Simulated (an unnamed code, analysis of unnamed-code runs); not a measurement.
**Where Be_B puts its levels in the gap of BP (F-43m)**

Aim: at which Fermi levels does Be_B in BP (F-43m) change its charge? The model is a cell of 64 host atoms with 1 B taken out and 1 Be put in.

Main program and level: unnamed code; place-levels on r2SCAN runs: charge-transition levels and formation energies with image-charge correction and potential alignment at the atomic sites.

### Step 1. Starting point

The cell holds 64 atoms: 31 B, 32 P and 1 Be. Its edges and angles: a = 9.073 Å, b = 9.073 Å, c = 9.073 Å, α = 90.0°, β = 90.0°, γ = 90.0°. It derives from BP (space group F-43m). Nearest the centre at fractional (0.500, 0.500, 0.500): Be57 at 0.00 Å, P8 at 1.96 Å, P46 at 1.96 Å, P31 at 1.96 Å, P53 at 1.96 Å, B58 at 3.21 Å, B60 at 3.21 Å, B59 at 3.21 Å.

The host's dielectric constants go in as inputs: 9.30 for the electrons alone, 9.45 with the ions, computed on the host (DFPT, PBEsol, on the LDA cell), and a cell off the functional's own equilibrium shifts the ionic part.

The cell's shortest repeat is 9.1 Å.

### Step 2. Charge states

Levels follow from differences of total energies between charge states, each relaxed by itself.

Each atom starts 0.05 Å or so off its site in a random direction: a symmetric start keeps its symmetry, and would miss off-centre moves and Jahn–Teller distortions. Forces are taken at the zone centre alone. The cell holds 1 electron more than the neutral one, with a uniform background that keeps it neutral on the whole.

The sampling was tested on the host first: at the k-points planned (1x1x1 Gamma-centred) its energy lies 0.108 eV an atom from the dense-mesh value, so the final energies take a denser sampling.

One of the inputs; charge, spin and start change from state to state.

qm1.relax_smeared/input.yaml

```yaml
crystal:
  lattice:
    - [9.07280782, 0.0, 0.0]
    - [0.0, 0.0, -9.07280782]
    - [0.0, 9.07280782, 0.0]
  atoms:
    - { symbol: B, position: [0.0, 0.0, 0.0] }
    - { symbol: B, position: [0.0, 0.25, 0.25] }
[... 5 atom lines left out ...]
    - { symbol: P, position: [0.375, 0.375, 0.375] }
[... 3 atom lines left out ...]
    - { symbol: B, position: [0.25, 0.25, 0.5] }
[... 6 atom lines left out ...]
    - { symbol: B, position: [0.25, 0.5, 0.25] }
[... 7 atom lines left out ...]
    - { symbol: B, position: [0.25, 0.5, 0.75] }
    - { symbol: B, position: [0.25, 0.75, 0.5] }
[... 2 atom lines left out ...]
    - { symbol: P, position: [0.375, 0.625, 0.625] }
[... 2 atom lines left out ...]
    - { symbol: B, position: [0.5, 0.25, 0.25] }
[... 3 atom lines left out ...]
    - { symbol: P, position: [0.625, 0.375, 0.125] }
[... 1 atom line left out ...]
    - { symbol: P, position: [0.875, 0.375, 0.375] }
[... 1 atom line left out ...]
    - { symbol: B, position: [0.5, 0.25, 0.75] }
[... 1 atom line left out ...]
    - { symbol: B, position: [0.75, 0.25, 0.5] }
[... 1 atom line left out ...]
    - { symbol: P, position: [0.625, 0.375, 0.625] }
[... 3 atom lines left out ...]
    - { symbol: B, position: [0.5, 0.75, 0.25] }
    - { symbol: B, position: [0.75, 0.5, 0.25] }
[... 1 atom line left out ...]
    - { symbol: P, position: [0.625, 0.625, 0.375] }
[... 3 atom lines left out ...]
    - { symbol: Be, position: [0.5, 0.5, 0.5] }
    - { symbol: B, position: [0.5, 0.75, 0.75] }
    - { symbol: B, position: [0.75, 0.5, 0.75] }
    - { symbol: B, position: [0.75, 0.75, 0.5] }
[... 2 atom lines left out ...]
    - { symbol: P, position: [0.875, 0.625, 0.625] }
    - { symbol: P, position: [0.875, 0.875, 0.875] }
  host:
    repeats: [2, 2, 2]
    atoms:
      - { symbol: B, position: [0.0, 0.0, 0.0] }
      - { symbol: B, position: [0.0, 0.5, 0.5] }
      # ... 6 more atoms of the perfect host
total_charge: -1
basis:
  ecutwfc: 500
  xc_grid: 2
hamiltonian:
  xc: r2scan
kpoints:
  mp_grid: { grid: [1, 1, 1] }
scf:
  occupations: { method: fermi_dirac, width: 0.01 }
  max_iter: 80
output:
  forces: true
  charged_corrections:
    epsilon: 9.3
    static_epsilon: 9.45
    defect_position: [0.5, 0.5, 0.5]
relax:
  f_tol: 0.01
  max_steps: 80
  random_displacement: { amplitude: 0.05, seed: 5043 }
checkpoint:
  write: "../qm1.relax_smeared.run"
  compress: false
  write_wavefunctions: true
  write_every: 100000
```

On the command line:

```
$ dft run input.yaml --threads 4 --pin off --max-ram 7536MiB --backend cpu --events-out ev --progress --plain --runs-dir out
```

The relaxed structure is kept and the sampling changed to a 2×2×2 shifted mesh.

The run of this state that the levels use, under r2SCAN:

qm1.point/input.yaml

```yaml
crystal:
  checkpoint: "../qm1.relax_smeared.run"
  host: checkpoint
total_charge: -1
basis:
  ecutwfc: 500
  xc_grid: 2
hamiltonian:
  xc: r2scan
kpoints:
  mp_grid: { grid: [2, 2, 2], shift: [0.5, 0.5, 0.5] }
scf:
  occupations: { method: fermi_dirac, width: 0.01 }
  max_iter: 80
output:
  forces: true
  eigenvalues: true
  charged_corrections:
    epsilon: 9.3
    static_epsilon: 9.45
    defect_position: [0.5, 0.5, 0.5]
  eigenstates: { localisation: true }
  populations: true
  band_densities: [{ bands: [v1, v1] }, { bands: [c1, c1] }]
  write_density: true
  write_potential: true
  volumetric_format: npy
checkpoint:
  read: "../qm1.relax_smeared.run"
  write: "../qm1.point.run"
  compress: false
  write_wavefunctions: false
  write_every: 100000
```

Relaxations under r2SCAN at the zone centre alone; times on 4 threads of Arm Neoverse V2, shared host:

```csv
charge,moment (μB),occupations,outcome,steps,largest displacement against the far atoms (Å),time
0,1,fermi-dirac,converged,7,0.09,1.8 min
−1,0,fermi-dirac,converged,5,0.08,29 s
```

Single points under r2SCAN at a 2×2×2 shifted mesh; times on 4 threads of Arm Neoverse V2, shared host:

```csv
charge,moment (μB),occupations,outcome,time
0,1,fermi-dirac,converged,2.6 min
−1,0,fermi-dirac,converged,29 s
```

Distances (Å) from Be57 to the nearest atoms after relaxation with r2SCAN:

```csv
charge,moment (μB),1.,2.,3.,4.,5.,6.
−1,0,P 2.04,P 2.04,P 2.04,P 2.04,B 3.23,B 3.23
0,1,P 2.03,P 2.03,P 2.03,P 2.08,B 3.22,B 3.22
```

### Step 3. Placing the levels, r2SCAN

A charged cell interacts with its images and the background, and its potential has another zero than the host's. place-levels removes the first by a point-charge model, screened by the static dielectric constant since the ions have relaxed around the charge, and the second by comparing potentials at atoms far from the defect.

The host is a run of the defect-free crystal in the same cutoffs, grids and k-points, so that basis and sampling errors cancel in part in the differences. The host is run in a cell of 8 atoms on a matching mesh. Its band edges are searched through the zone by a band path, so the gap is smaller than, or equal to, that on the mesh. Chemical potentials are energies per atom of B (alpha-rhombohedral (B12)) and Be (hcp), run with the same functional and cutoff.

levels.point.yaml

```yaml
host:
  run: host.point.run
states: [q0_M1.point.run, qm1.point.run]
geometry_from:
  q0_M1.point.run: q0_M1.relax_smeared.run
  qm1.point.run: qm1.relax_smeared.run
chemical_potentials:
  B:
    energy: -156.553983
    dataset: "<sha256 of the dataset>"
  Be:
    energy: -93.339207
    dataset: <sha256 of the dataset>
epsilon: 9.3
static_epsilon: 9.45
vertical:
  - { from: qm1.point.run, to: qm1.point_neutral.run }
```

On the command line:

```
$ dft place-levels levels.point.yaml -- --threads 4 --pin off --max-ram 7536MiB
```

Numbers of over 12 decimals in the logs are rounded to 6 here.

Output:

```text
[... repeated set-up lines and file paths are left out, and long positions are rounded to six places ...]
(0/-1) 0.073 eV beneath the valence edge (-0.088 eV without the band-filling correction), in the valence band
formation energy of charge 0: +1.653 eV with the Fermi level at the valence edge
formation energy of charge -1: +1.580 eV with the Fermi level at the valence edge
vertical -1 to 0: no energy, since no alignment is typed
  the change from vertical[0].from (qm1.point.run) to vertical[0].to (qm1.point_neutral.run): by its potential at epsilon 9.3 it stands at 0.500 0.500 0.500, with an rms radius of about 5.2 Å (3.0 3.0 3.0 Å across the planes of the cell's vectors); [...]
  edges by r2scan, gap 1.410 eV; the host is sampled to repeats of 25.66 Å
  the defect's cells are sampled to repeats of 25.66 Å, like sampling
  charge 0: +0.000 eV for its dipole among its images, +0.000 omitted
  states[0] (q0_M1.point.run): levels filled in part (TS 0.006 eV): its energy is of no whole electron's
  charge -1: -29259.9327 eV with its correction of +0.233 eV, at epsilon 9.45, aligned at sites: +0.0052 eV, mean over 35 atomic sites at or beyond 4.54 Å from the defect at [0.5000, 0.5000, 0.5000], with +0.000000 for the charge's moments and without [...]
  of states[0] (q0_M1.point.run): a band-filling correction moves a carrier to the host's band edge, which changes its energy by -0.014 eV; [...]
  of states[1] (qm1.point.run): how wide its charge is, is not read beside other atoms or cores, and a band state would take no correction. [...]
  of vertical[0].from (qm1.point.run): it parts from the run at its places by a charge that spreads by about 3 Å along one vector (1.6 Å or more is wide), by its potential at epsilon 9.3, taken for that of held ions (one typed too small widens it), where the [...]
  vertical[0].to (qm1.point_neutral.run): levels filled in part (TS 0.014 eV): its energy is of no whole electron's
  of vertical[0].to (qm1.point_neutral.run): stability_check_not_made
```

Run time: 0.17 s. Hardware: 4 threads of Arm Neoverse V2, shared host.

Levels between the charges placed, in eV above the valence top:

```csv
,gap (eV),(0/−1)
r2SCAN,1.41,-0.07
```

Corrections by state:

```csv
charge,moment (μB),image terms and alignment (eV),band filling (eV),ε used,"over the lowest of its charge, as the program ranks them, band filling apart (eV)"
0,1.0,0.000,-0.014,-,0.000
−1,0.0,0.233,-,9.45,0.000
```

The charged structures listed were also run neutral, and place-levels reads from each pair, by the potential or the spins, how wide the charge is by which they differ; that can be the carrier of either run.

```csv
charge,rms radius (Å),spread where it is widest against the cell (Å),wide from (Å),reading
−1,5.2,2.99,1.57,wide
```

The neutral runs of these pairs need not share the spin of the lowest neutral state, and very wide values only mean spread over the cell.

From the program's caveats on the states, each cut to its opening words:

- charge 0 (1 μB): a band-filling correction moves a carrier to the host's band edge, which changes its energy by -0.014 eV
- charge 0 (1 μB): its sublattices stand up to 0.0050 Å off the host's, which by the two runs' forces adds about +0.02 eV to its energy against the host's, and moves the band [...]
- charge 0 (1 μB): its moments are held at its close (magnetization.spin_locking), by a field of 0.033 eV a Bohr magneton, and its energy and levels are of the state that this [...]
- charge 0 (1 μB): flagged: stability check not made
- charge −1: how wide its charge is, is not read beside other atoms or cores, and a band state would take no correction
- charge −1: its alignment with the host at atomic sites is doubtful: the mean over the far sites moves by -0.0545 eV from their farther parts to their nearer, more than [...]

Formation energies (eV), elemental references (Δμ(B) = 0.00 eV, Δμ(Be) = 0.00 eV):

```csv
charge,Fermi level at the valence top,at the conduction bottom
0,1.65,1.65
−1,1.58,0.17
```

### Step 4. Another choice

The levels are placed again with one choice changed, to see how much they rest on it.

levels.try1.yaml is levels.point.yaml with these lines changed:

```diff
-epsilon: 9.3
-static_epsilon: 9.45
+epsilon: 1.0001
+static_epsilon: 1.0001
```

On the command line:

```
$ dft place-levels levels.try1.yaml -- --threads 4 --pin off --max-ram 7536MiB
```

Output:

```text
(0/-1) 1.211 eV above the valence edge, 0.200 eV under the conduction edge
formation energy of charge 0: +1.668 eV with the Fermi level at the valence edge
formation energy of charge -1: +2.878 eV with the Fermi level at the valence edge
vertical -1 to 0: no energy, since no alignment is typed
  edges by r2scan, gap 1.410 eV; the host is sampled to repeats of 25.66 Å
[... the lines on each state left out ...]
```

Elapsed: 0.17 s, on 4 threads of Arm Neoverse V2, shared host.

The change: no screening of the image charge.

Levels in eV above the valence top; the changed ones are not the defect's:

```csv
,gap (eV),(0/−1)
changed,1.41,1.21
as set up,1.41,-0.07
```

The largest shift is 1.28 eV, band-filling terms included.

### Step 5. What came out

```yaml
gap_of_the_host: 1.41 eV (r2SCAN)
level_0_minus_1: 0.07 eV below the valence top (-0.09 eV above the valence top without the band-filling term)
lowest_of_the_charges_placed_just_above_the_valence_top_0p02_ev: −1
lowest_of_the_charges_placed_just_below_the_conduction_bottom_0p02_ev: −1
lowest_formation_energy_at_mid_gap_of_the_charges_run_elemental_references: 0.88 eV
```

In words: Of the charges placed (−1 and 0), −1 is the lowest from 0.02 eV above the valence top to 0.02 eV below the conduction bottom, a gap of 1.41 eV. Charges above 0 and below −1 were not placed, so these runs say nothing of levels that involve them. States placed: 0 at 1 μB; −1 at 0 μB. Other spin states or structures, where not listed, weren't placed. The program finds carriers beyond a band edge of the host and adds a band-filling term at charge 0 (-0.01 eV); steps to such a charge show no bound level, and a defect level inside a band would be read the same way. Be is taken at its element; compounds, which aren't counted here, bound the chemical potentials and would shift these formation energies. The program doubts the alignment of potentials for at least one state, a sign that the cell is small. Limits: r2SCAN makes the gap too small and tends to spread out bound carriers; force components of up to 0.15 eV/Å remain in a run at the final settings.

[Logs are printed without paths, hosts, clocks, repeated set-up lines and the standing remarks that a program may print on its own settings, such as how far it seeks lower states.]

[Hosts, paths, dates, database ids (printed as entryN), source tags and the programs' standing remarks are cut or masked in the printed files.]

[Where a table of states has a column of steps, it counts the stored structures, which are thinned; the runs took as many ionic steps or more.]

[A defect's name tells the site on which it was built; relaxed atoms can leave that site.]

[For some hosts the program warned that the k-mesh of the response run may be too coarse for force constants and the static dielectric constant; such warnings are not shown here.]
